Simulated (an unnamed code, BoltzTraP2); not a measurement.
# Carriers in CuI, part 2 of 4

How do electrons and holes move in CuI? Find the band edges, their curvature and the transport coefficients against doping.

unnamed code; DFT LDA, scalar-relativistic, plane waves, PAW.

So far, gap on the ground-state mesh (eV): step 2 (a first look on a coarse mesh) 1.47; step 3 (relaxing cell and atoms, k-mesh 9×9×4, smearing width 0.02 eV) 1.56.

### Step 4. Relaxation

This relaxation starts from the cell in which the run before ended, with a plane-wave basis chosen for that cell.

input.yaml

```yaml
crystal:
  lattice:
    - [4.0073328313, 0.0, 0.0]
    - [-2.0036664156, 3.4704520333, 0.0]
    - [0.0, 0.0, 7.0170498059]
  atoms:
    - { symbol: Cu, position: [0.6666666667, 0.3333333333, 0.5941580608] }
    - { symbol: Cu, position: [0.3333333333, 0.6666666667, 0.4058419392] }
    - { symbol: I, position: [0.3333333333, 0.6666666667, 0.767339827] }
    - { symbol: I, position: [0.6666666667, 0.3333333333, 0.232660173] }
kpoints:
  mp_grid: { grid: [9, 9, 4] }
hamiltonian:
  xc: lda
scf:
  occupations: { method: gaussian, width: 0.02 }
output:
  forces: true
  stress: true
  eigenvalues: true
relax:
  adjacent_minimum: "off"
  f_tol: 0.005
  max_steps: 80
  cell: { stress_tol: 0.05 }
```

Run with:

```sh
$ dft run input.yaml --threads 2 --pin off --max-ram 5120MiB --backend cpu --events-out ev --progress --plain --runs-dir out
```

Numbers of over 12 decimals in the logs are rounded to 6 here.

Output:

```text
[...]
Crystal: 4 atoms, lattice volume = 97.588 Å³
Basis set: ecut = 420 eV, 1943 PW (Γ)
Bands: 44, of which v1, the nominal top of the filled ones, is band 36 counted from 1 (35 counted from 0)
Symmetry: 12 space group operations
[...]
k-points: 43 of 324
[...]
--- Relaxed structure (1 steps of the walk, 1 accepted, 1 SCFs on fresh bases) ---
[...]
cell:  # Å, volume = 97.5879 Å³
    - [4.007333, -2.886741325524238e-11, 0.0]
    - [-2.003666, 3.470452, 0.0]
    - [0.0, 0.0, 7.0170498059]
  atoms:
    - { symbol: Cu, position: [0.666667, 0.333333, 0.594158] }
    - { symbol: Cu, position: [0.333333, 0.666667, 0.405842] }
    - { symbol: I, position: [0.333333, 0.666667, 0.767340] }
    - { symbol: I, position: [0.666667, 0.333333, 0.232660] }
[key lines of the parts left out:]
SCF converged after 6 iterations
Free energy (F): -27823.621752 eV
Fermi energy:    10.248589 eV
P = ⅓ Tr σ = -0.0065 GPa (-0.065 kbar)
```

Elapsed: 7.2 s, on 2 threads of Intel Xeon Platinum 8488C (Sapphire Rapids), shared host; peak memory 0.5 GiB.

Little changed from the start: no atom moved by 0.005 Å and no cell edge by 0.1 %.

### Step 5. Tighter thresholds

The runs that follow take small differences, which need a base closer to rest than an ordinary relaxation gives.

input.yaml, the sections that differ from step 4:

```yaml
scf:
  occupations: { method: fixed }
output:
  forces: true
  stress: true
  eigenvalues: true
  write_density: true
  write_potential: true
  elf: true
  volumetric_format: npy
relax:
  adjacent_minimum: "off"
  f_tol: 0.001
  max_steps: 60
  cell: { stress_tol: 0.01 }
# crystal, kpoints, hamiltonian: as in step 4
```

Output:

```text
[...]
Crystal: 4 atoms, lattice volume = 97.588 Å³
Basis set: ecut = 420 eV, 1943 PW (Γ)
Bands: 44, of which v1, the nominal top of the filled ones, is band 36 counted from 1 (35 counted from 0)
Symmetry: 12 space group operations
[...]
k-points: 43 of 324
[...]
SCF iter   1: F=—  HF=-27823.639232 eV  |F-HF|=—  |Δ(HF+E_count)|=         —  Δρ=1.25e-2  dr2=7.00e-2  ethr=1.77e-3  ⟨swp⟩=5.1  Hψ=6504  notcnv=0  defer=242
[...]
SCF iter   8: F=-27823.621752 eV  HF=-27823.621752 eV  |F-HF|=7.08e-8  |Δ(HF+E_count)|=   3.27e-8  Δρ=1.02e-5  dr2=9.23e-8  ethr=1.39e-10  ⟨swp⟩=17.3  Hψ=15947  notcnv=0
SCF 1 converged in 8 iterations: F = -27823.621752 eV  dr2 = 9.23e-8
[...]
relax step   1: F+E_penalty+E_count = -27823.62175204 eV  Δ(F+E_penalty+E_count) = +0.000e0 eV  max|allowed force component| = 2.646e-4 eV/Å  Δτ_max = 0.0000 Å  P = -0.007 GPa  Ω = 97.588 Å³  (8 SCF iters, dr2 threshold 1.00e-7 eV, accepted)
Crystal: 4 atoms, lattice volume = 97.546 Å³
[...]
SCF iter   7: F=-27823.621768 eV  HF=-27823.621768 eV  |F-HF|=1.46e-11  |Δ(HF+E_count)|=  3.64e-11  Δρ=2.09e-7  dr2=5.25e-11  ethr=1.00e-12  ⟨swp⟩=11.4  Hψ=11711  notcnv=0
SCF 2 converged in 7 iterations: F = -27823.621768 eV  dr2 = 5.25e-11
relax step   2: F+E_penalty+E_count = -27823.62176772 eV  Δ(F+E_penalty+E_count) = -1.567e-5 eV  max|allowed force component| = 8.388e-4 eV/Å  Δτ_max = 0.0007 Å  P = -0.001 GPa  Ω = 97.546 Å³  energy of the carried Pulay correction = +1.456e-5 eV  (7 SCF iters, dr2 threshold 2.85e-10 eV, accepted)
[...]
SCF iter   6: F=-27823.621756 eV  HF=-27823.621756 eV  |F-HF|=3.64e-12  |Δ(HF+E_count)|=  3.64e-12  Δρ=4.05e-8  dr2=1.15e-12  ethr=1.00e-12  ⟨swp⟩=14.3  Hψ=12133  notcnv=0
SCF 3 converged in 6 iterations: F = -27823.621756 eV  dr2 = 1.15e-12
relax step   3: F+E_penalty+E_count = -27823.62175554 eV  Δ(F+E_penalty+E_count) = +1.218e-5 eV  max|allowed force component| = 8.396e-4 eV/Å  Δτ_max = 0.0000 Å  P = -0.001 GPa  Ω = 97.546 Å³  stress off target by 3.98e-3 GPa  SCF on the basis re-selected at this cell (its energy is not comparable with the rows above)  (6 SCF iters)
[...]
SCF converged after 6 iterations
Free energy (F): -27823.621756 eV
[...]
Internal energy: -27823.621756 eV  (E = F + TS)
E sigma→0 (E₀):  -27823.621756 eV
Fermi energy:    9.473596 eV
[...]
--- Forces (eV/Å), atoms counted from 1 ---
  atom   1  Cu    -0.00000000     0.00000000    -0.00036412
  atom   2  Cu     0.00000000    -0.00000000     0.00036412
  atom   3  I      0.00000000     0.00000000    -0.00083961
  atom   4  I      0.00000000    -0.00000000     0.00083961
  max |Σ_I F_I| component: 2.31e-18 eV/Å
--- Stress (GPa, compression-positive) ---
        0.001126       0.000000       0.000000
        0.000000       0.001126      -0.000000
        0.000000      -0.000000      -0.003976
  P = ⅓ Tr σ = -0.0006 GPa (-0.006 kbar)
--- Band table (eV; the first three rows and the last of 43) ---
  k-point 0: bands = [... 32 lower, 8.9781, 8.9955, 9.4736, 9.4736, 11.0365, 12.5094, 14.1893, 15.2127, ... 4 higher]
  k-point 1: bands = [... 32 lower, 9.0267, 9.0267, 9.4030, 9.4030, 11.8686, 12.5474, 13.9909, 15.0217, ... 4 higher]
  k-point 2: bands = [... 32 lower, 9.1069, 9.1069, 9.3007, 9.3007, 12.5201, 12.5981, 13.9844, 14.9023, ... 4 higher]
  k-point 42: bands = [... 32 lower, 7.6404, 8.2025, 8.2025, 8.4886, 12.5418, 12.5418, 13.4353, 15.0984, ... 4 higher]
--- Relaxed structure (2 steps of the walk, 2 accepted, 1 SCFs on fresh bases) ---
[...]
cell:  # Å, volume = 97.5462 Å³
    - [4.007140, -2.8866022258298185e-11, 0]
    - [-2.003570, 3.470285, 0]
    - [0, 0, 7.014726]
  atoms:
    - { symbol: Cu, position: [0.666667, 0.333333, 0.594185] }
    - { symbol: Cu, position: [0.333333, 0.666667, 0.405815] }
    - { symbol: I, position: [0.333333, 0.666667, 0.767441] }
    - { symbol: I, position: [0.666667, 0.333333, 0.232559] }
```

Elapsed: 10 s, on 2 threads; peak memory 0.54 GiB; 20 s of CPU time.

Little changed from the start: no atom moved by 0.005 Å and no cell edge by 0.1 %.

This step gave:

```yaml
pressure: -5.75e-4 GPa
volume_per_atom: 24.39 Å³
```

ELF in the ac plane at fractional y = 0.333, with atoms of Cu and I within 0.2 Å of it. It is the smooth field of the valence electrons, not physical close to the nuclei.

Values, 24 rows by 14 columns, each cell a mean:
```
0.11 0.19 0.26 0.23 0.13 0.07 0.04 0.05 0.08 0.10 0.09 0.06 0.04 0.05
0.32 0.46 0.54 0.51 0.36 0.20 0.07 0.04 0.03 0.03 0.03 0.03 0.06 0.14
0.58 0.68 0.72 0.70 0.61 0.44 0.20 0.09 0.04 0.04 0.04 0.06 0.16 0.34
0.66 0.72 0.73 0.73 0.68 0.56 0.30 0.15 0.08 0.07 0.08 0.11 0.25 0.46
0.68 0.70 0.70 0.70 0.69 0.60 0.35 0.20 0.14 0.14 0.14 0.17 0.30 0.51
0.66 0.68 0.67 0.68 0.67 0.57 0.32 0.20 0.16 0.16 0.16 0.17 0.28 0.48
0.58 0.64 0.64 0.64 0.60 0.45 0.22 0.16 0.17 0.19 0.18 0.16 0.19 0.35
0.45 0.56 0.59 0.58 0.49 0.32 0.16 0.17 0.24 0.30 0.26 0.19 0.15 0.23
0.29 0.38 0.43 0.41 0.32 0.20 0.16 0.22 0.50 0.73 0.58 0.30 0.17 0.16
0.21 0.26 0.28 0.27 0.23 0.17 0.17 0.25 0.64 0.89 0.74 0.36 0.18 0.16
0.18 0.18 0.18 0.18 0.18 0.17 0.17 0.22 0.42 0.61 0.49 0.27 0.18 0.17
0.18 0.17 0.17 0.17 0.18 0.18 0.17 0.17 0.22 0.27 0.24 0.19 0.17 0.18
0.18 0.17 0.17 0.17 0.17 0.19 0.20 0.19 0.17 0.18 0.17 0.18 0.20 0.20
0.18 0.16 0.17 0.16 0.17 0.22 0.31 0.35 0.36 0.36 0.36 0.36 0.33 0.26
0.22 0.16 0.15 0.15 0.19 0.32 0.52 0.57 0.56 0.55 0.56 0.57 0.54 0.41
0.30 0.18 0.15 0.16 0.26 0.46 0.60 0.58 0.53 0.50 0.52 0.56 0.60 0.55
0.45 0.24 0.15 0.18 0.39 0.60 0.62 0.55 0.36 0.27 0.33 0.48 0.60 0.64
0.55 0.28 0.14 0.19 0.48 0.65 0.62 0.49 0.23 0.33 0.22 0.38 0.60 0.66
0.60 0.29 0.11 0.18 0.53 0.69 0.64 0.51 0.24 0.42 0.25 0.39 0.63 0.68
0.58 0.26 0.08 0.15 0.51 0.70 0.67 0.60 0.39 0.29 0.35 0.53 0.66 0.71
0.49 0.18 0.05 0.09 0.41 0.67 0.72 0.68 0.63 0.59 0.62 0.67 0.71 0.72
0.32 0.10 0.03 0.05 0.25 0.54 0.72 0.73 0.70 0.69 0.70 0.72 0.73 0.64
0.10 0.04 0.02 0.03 0.08 0.21 0.48 0.64 0.71 0.73 0.72 0.68 0.53 0.31
0.04 0.04 0.05 0.04 0.04 0.06 0.17 0.30 0.45 0.51 0.47 0.37 0.20 0.09
```
Columns run along a (4.0 Å), rows up along c (7.0 Å). Atoms in or near the plane, at fractional coordinates: Cu at (0.67, 0.59), I at (0.67, 0.23).

Electrostatic potential energy in the ac plane at fractional y = 0.333, with atoms of Cu and I within 0.2 Å of it. With pseudopotentials it is smooth inside the atoms' cores, unlike the true potential.

Ten even steps from '0' (-39 eV) to '9' (14 eV), each cell a mean:
```
99999999999999
99999999999999
99999999999999
98889999999999
98888999999999
88888999999999
98888998666799
99899986212489
99999973000168
99999962000058
99999973000168
99999986312589
99999998777899
99999999888899
99999988666789
99999976555578
99999865787557
99999855999757
99999856999757
99999865798657
99999976555578
99999987666789
99999999988999
99999999999999
```
Columns run along a (4.0 Å; values clipped at the 3rd and 97th percentile), rows up along c (7.0 Å). Atoms in or near the plane, at fractional coordinates: Cu at (0.67, 0.59), I at (0.67, 0.23).

Valence density in the ac plane at fractional y = 0.333, with atoms of Cu and I within 0.2 Å of it. It is the smooth field of the valence electrons, not physical close to the nuclei.

Values in e/Å³, 24 rows by 14 columns, each cell a mean:
```
 0  0  0  0  0  0  0  0  0  0  0  0  0  0
 0  0  0  0  0  0  0  0  0  0  0  0  0  0
 0  0  0  0  0  0  0  0  0  0  0  0  0  0
 0  0  0  0  0  0  0  0  0  0  0  0  0  0
 0  0  0  0  0  0  0  0  0  0  0  0  0  0
 0  0  0  0  0  0  0  0  0  0  0  0  0  0
 0  0  0  0  0  0  0  0  1  1  1  0  0  0
 0  0  0  0  0  0  0  1  3  5  4  1  0  0
 0  0  0  0  0  0  1  3 17 35 22  6  1  0
 0  0  0  0  0  0  1  4 27 58 36  9  1  0
 0  0  0  0  0  0  1  2 12 24 16  4  1  0
 0  0  0  0  0  0  0  1  3  5  3  1  0  0
 0  0  0  0  0  0  0  0  1  1  1  0  0  0
 0  0  0  0  0  0  0  0  0  0  0  0  0  0
 0  0  0  0  0  0  0  0  1  1  1  1  0  0
 0  0  0  0  0  0  0  1  1  1  1  1  1  0
 0  0  0  0  0  0  1  1  5  8  6  3  1  0
 0  0  0  0  0  0  1  3 11 16 13  6  1  1
 0  0  0  0  0  0  1  3 12 17 14  6  1  1
 0  0  0  0  0  0  1  2  7 10  8  3  1  0
 0  0  0  0  0  0  0  1  1  2  2  1  1  0
 0  0  0  0  0  0  0  0  1  1  1  0  0  0
 0  0  0  0  0  0  0  0  0  0  0  0  0  0
 0  0  0  0  0  0  0  0  0  0  0  0  0  0
```
Columns run along a (4.0 Å), rows up along c (7.0 Å). Atoms in or near the plane, at fractional coordinates: Cu at (0.67, 0.59), I at (0.67, 0.23).

### Step 6. Bands over the whole zone

Transport needs the bands over the whole zone. They are solved at fixed density on 18×18×8 points, with empty bands.

input.yaml

```yaml
crystal:
  lattice:
    - [4.0071397345, 0.0, 0.0]
    - [-2.0035698672, 3.4702848066, 0.0]
    - [0.0, 0.0, 7.0147263177]
  atoms:
    - { symbol: Cu, position: [0.6666666667, 0.3333333333, 0.594184771] }
    - { symbol: Cu, position: [0.3333333333, 0.6666666667, 0.405815229] }
    - { symbol: I, position: [0.3333333333, 0.6666666667, 0.7674405086] }
    - { symbol: I, position: [0.6666666667, 0.3333333333, 0.2325594914] }
kpoints:
  mp_grid: { grid: [9, 9, 4] }
  band_path:
    path:
      - [[0.0, 0.0, 0.0], [0.5, 0.0, 0.0], [0.33333333, 0.33333333, 0.0], [0.0, 0.0, 0.0], [0.0, 0.0, 0.5], [0.5, 0.0, 0.5], [0.33333333, 0.33333333, 0.5], [0.0, 0.0, 0.5]]
      - [[0.5, 0.0, 0.5], [0.5, 0.0, 0.0]]
      - [[0.33333333, 0.33333333, 0.5], [0.33333333, 0.33333333, 0.0]]
    npoints: 8
hamiltonian:
  xc: lda
scf:
  occupations: { method: gaussian, width: 0.01 }
  n_extra_bands: 10
output:
  eigenvalues: true
  boltztrap: { nscf_kmesh: [18, 18, 8] }
checkpoint:
  read: start.run
  write: ck
  compress: false
  write_wavefunctions: false
  write_every: 100000
```

Output:

```text
[...]
Crystal: 4 atoms, lattice volume = 97.546 Å³
Basis set: ecut = 420 eV, 1943 PW (Γ)
Bands: 46, of which v1, the nominal top of the filled ones, is band 36 counted from 1 (35 counted from 0)
Symmetry: 12 space group operations
[...]
k-points: 43 of 324
[...]
Stability of the state it starts from, as read at its close in the unpolarized treatment: not read negative (Ritz values of 1 − χ₀K, real part plus size of imaginary part, from 1.3 to 6.1, by its mixing steps under the symmetry group of the SCF that read it)
[...]
SCF iter   3: F=-27823.621756 eV  HF=-27823.621756 eV  |F-HF|=1.09e-11  |Δ(HF+E_count)|=  4.00e-11  Δρ=2.09e-7  dr2=1.51e-11  ethr=1.00e-12  ⟨swp⟩=1.0  Hψ=4128  notcnv=0
SCF 1 converged in 3 iterations: F = -27823.621756 eV  dr2 = 1.51e-11
[...]
NSCF: frozen V_eff on 75 k-points
[...]
SCF converged after 3 iterations
Free energy (F): -27823.621756 eV
[...]
Internal energy: -27823.621756 eV  (E = F + TS)
E sigma→0 (E₀):  -27823.621756 eV
Fermi energy:    10.255082 eV
[...]
--- Band table (eV; the first three rows and the last of 43) ---
  k-point 0: bands = [... 32 lower, 8.9781, 8.9955, 9.4736, 9.4736, 11.0365, 12.5094, 14.1893, 15.2127, ... 6 higher]
  k-point 1: bands = [... 32 lower, 9.0267, 9.0267, 9.4030, 9.4030, 11.8686, 12.5474, 13.9909, 15.0217, ... 6 higher]
  k-point 2: bands = [... 32 lower, 9.1069, 9.1069, 9.3007, 9.3007, 12.5201, 12.5981, 13.9844, 14.9023, ... 6 higher]
  k-point 42: bands = [... 32 lower, 7.6404, 8.2025, 8.2025, 8.4886, 12.5418, 12.5418, 13.4353, 15.0984, ... 6 higher]
```

It took 17 s on 2 threads; peak memory 0.8 GiB; 34 s of CPU time.

The electronic bands at the labelled points (eV, zero at the Fermi level of the run; v1 is the highest filled band, c1 the lowest empty one):

| point | v4 | v3 | v2 | v1 | c1 | c2 | c3 | c4 |
| --- | --- | --- | --- | --- | --- | --- | --- | --- |
| Γ | -1.28 | -1.26 | -0.78 | -0.78 | 0.78 | 2.25 | 3.93 | 4.96 |
| halfway | -2.07 | -1.81 | -1.30 | -0.94 | 2.01 | 2.78 | 3.43 | 4.74 |
| M | -2.41 | -2.39 | -2.34 | -1.01 | 2.10 | 2.31 | 3.06 | 4.35 |
| halfway | -2.47 | -2.34 | -2.23 | -1.32 | 2.22 | 3.12 | 3.35 | 4.55 |
| K | -2.60 | -2.29 | -2.29 | -1.47 | 1.76 | 3.79 | 3.79 | 6.51 |
| halfway | -2.19 | -1.96 | -1.46 | -1.12 | 2.39 | 3.22 | 3.51 | 4.45 |
| Γ | -1.28 | -1.26 | -0.78 | -0.78 | 0.78 | 2.25 | 3.93 | 4.96 |
| halfway | -1.23 | -1.23 | -0.85 | -0.85 | 1.61 | 2.29 | 3.74 | 4.77 |
| A | -1.15 | -1.15 | -0.95 | -0.95 | 2.27 | 2.34 | 3.73 | 4.65 |
| halfway | -2.12 | -1.84 | -1.69 | -1.20 | 2.34 | 2.77 | 3.40 | 4.62 |
| L | -2.48 | -2.30 | -2.09 | -1.30 | 1.57 | 1.90 | 2.82 | 3.79 |
| halfway | -2.55 | -2.21 | -2.00 | -1.60 | 2.03 | 2.10 | 3.64 | 4.62 |
| H | -2.62 | -2.05 | -2.05 | -1.77 | 2.29 | 2.29 | 3.18 | 4.84 |
| halfway | -2.22 | -1.87 | -1.86 | -1.46 | 2.66 | 2.75 | 3.86 | 4.59 |
| A | -1.15 | -1.15 | -0.95 | -0.95 | 2.27 | 2.34 | 3.73 | 4.65 |
| jump to L | -2.48 | -2.30 | -2.09 | -1.30 | 1.57 | 1.90 | 2.82 | 3.79 |
| halfway | -2.48 | -2.33 | -2.18 | -1.15 | 1.51 | 2.56 | 2.91 | 4.39 |
| M | -2.41 | -2.39 | -2.34 | -1.01 | 2.10 | 2.31 | 3.06 | 4.35 |
| jump to H | -2.62 | -2.05 | -2.05 | -1.77 | 2.29 | 2.29 | 3.18 | 4.84 |
| halfway | -2.61 | -2.19 | -2.19 | -1.63 | 2.33 | 2.95 | 2.95 | 5.94 |
| K | -2.60 | -2.29 | -2.29 | -1.47 | 1.76 | 3.79 | 3.79 | 6.51 |

The path shows a direct gap of 1.56 eV (valence top at Γ, conduction bottom at Γ).

### Step 7. Search between mesh points

An extremum need not lie on a mesh point. Small steps around each candidate give slope and curvature, and a Newton step moves towards the true extremum.

input.yaml, the sections that differ from step 6:

```yaml
kpoints:
  mp_grid: { grid: [9, 9, 4] }
output:
  eigenvalues: true
  eigenstates:
    kpoints:
      - [0.0, 0.444444444, -0.375]
      - [0.032075015, 0.428406937, -0.375]
      - [0.0, 0.472222222, -0.375]
      - [0.0, 0.444444444, -0.31885086]
      - [0.022680461, 0.452746069, -0.375]
      - [0.022680461, 0.413462359, -0.375]
      - [0.022680461, 0.433104214, -0.335296562]
      - [0.022680461, 0.433104214, -0.414703438]
      - [0.0, 0.464086299, -0.335296562]
      - [0.0, 0.464086299, -0.414703438]
      - [-0.032075015, 0.460481952, -0.375]
      - [0.0, 0.416666667, -0.375]
      - [0.0, 0.444444444, -0.43114914]
      - [-0.022680461, 0.43614282, -0.375]
      - [-0.022680461, 0.47542653, -0.375]
      - [-0.022680461, 0.455784675, -0.414703438]
      - [-0.022680461, 0.455784675, -0.335296562]
      - [0.0, 0.424802589, -0.414703438]
      - [0.0, 0.424802589, -0.335296562]
# crystal, hamiltonian, scf, checkpoint: as in step 6
```

Output:

```text
[...]
Crystal: 4 atoms, lattice volume = 97.546 Å³
Basis set: ecut = 420 eV, 1943 PW (Γ)
Bands: 46, of which v1, the nominal top of the filled ones, is band 36 counted from 1 (35 counted from 0)
Symmetry: 12 space group operations
[...]
k-points: 43 of 324
[...]
SCF iter   3: F=-27823.621756 eV  HF=-27823.621756 eV  |F-HF|=1.09e-11  |Δ(HF+E_count)|=  4.00e-11  Δρ=2.09e-7  dr2=1.51e-11  ethr=1.00e-12  ⟨swp⟩=1.0  Hψ=4128  notcnv=0
SCF 1 converged in 3 iterations: F = -27823.621756 eV  dr2 = 1.51e-11
[...]
SCF converged after 3 iterations
Free energy (F): -27823.621756 eV
[...]
Internal energy: -27823.621756 eV  (E = F + TS)
E sigma→0 (E₀):  -27823.621756 eV
Fermi energy:    10.255082 eV
[...]
--- Band table (eV; the first three rows and the last of 43) ---
  k-point 0: bands = [... 32 lower, 8.9781, 8.9955, 9.4736, 9.4736, 11.0365, 12.5094, 14.1893, 15.2127, ... 6 higher]
  k-point 1: bands = [... 32 lower, 9.0267, 9.0267, 9.4030, 9.4030, 11.8686, 12.5474, 13.9909, 15.0217, ... 6 higher]
  k-point 2: bands = [... 32 lower, 9.1069, 9.1069, 9.3007, 9.3007, 12.5201, 12.5981, 13.9844, 14.9023, ... 6 higher]
  k-point 42: bands = [... 32 lower, 7.6404, 8.2025, 8.2025, 8.4886, 12.5418, 12.5418, 13.4353, 15.0984, ... 6 higher]
```

Elapsed: 3.6 s, on 2 threads; peak memory 0.51 GiB.

### Step 8. Locating the extrema

input.yaml, the sections that differ from step 7:

```yaml
output:
  eigenvalues: true
  eigenstates:
    kpoints:
      - [0.0, 0.427721958, -0.336870987]
      - [0.010691672, 0.422376122, -0.336870987]
      - [0.0, 0.436981217, -0.336870987]
      - [0.0, 0.427721958, -0.318154607]
      - [0.007560154, 0.430489166, -0.336870987]
      - [0.007560154, 0.417394596, -0.336870987]
      - [0.007560154, 0.423941881, -0.323636508]
      - [0.007560154, 0.423941881, -0.350105466]
      - [0.0, 0.434269243, -0.323636508]
      - [0.0, 0.434269243, -0.350105466]
      - [-0.010691672, 0.433067793, -0.336870987]
      - [0.0, 0.418462698, -0.336870987]
      - [0.0, 0.427721958, -0.355587367]
      - [-0.007560154, 0.424954749, -0.336870987]
      - [-0.007560154, 0.438049319, -0.336870987]
      - [-0.007560154, 0.431502034, -0.350105466]
      - [-0.007560154, 0.431502034, -0.323636508]
      - [0.0, 0.421174673, -0.350105466]
      - [0.0, 0.421174673, -0.323636508]
# crystal, kpoints, hamiltonian, scf, checkpoint: as in step 7
```

Output:

```text
[...]
Crystal: 4 atoms, lattice volume = 97.546 Å³
Basis set: ecut = 420 eV, 1943 PW (Γ)
Bands: 46, of which v1, the nominal top of the filled ones, is band 36 counted from 1 (35 counted from 0)
Symmetry: 12 space group operations
[...]
k-points: 43 of 324
[...]
--- Band table (eV; the first three rows and the last of 43) ---
  k-point 0: bands = [... 32 lower, 8.9781, 8.9955, 9.4736, 9.4736, 11.0365, 12.5094, 14.1893, 15.2127, ... 6 higher]
  k-point 1: bands = [... 32 lower, 9.0267, 9.0267, 9.4030, 9.4030, 11.8686, 12.5474, 13.9909, 15.0217, ... 6 higher]
  k-point 2: bands = [... 32 lower, 9.1069, 9.1069, 9.3007, 9.3007, 12.5201, 12.5981, 13.9844, 14.9023, ... 6 higher]
  k-point 42: bands = [... 32 lower, 7.6404, 8.2025, 8.2025, 8.4886, 12.5418, 12.5418, 13.4353, 15.0984, ... 6 higher]
[key lines of the parts left out:]
SCF converged after 3 iterations
Free energy (F): -27823.621756 eV
Fermi energy:    10.255082 eV
```

It took 3.7 s on 2 threads; peak memory 0.51 GiB; 7 s of CPU time.

(Part 2 of 4 ends here.)

[Launcher and loader lines and one remark on files are left out of these logs.]

[Logs are printed without paths, hosts, clocks, repeated set-up lines and the standing remarks that a program may print on its own settings, such as how far it seeks lower states.]

[Hosts, paths, dates, database ids (printed as entryN), source tags and the programs' standing remarks are cut or masked in the printed files.]
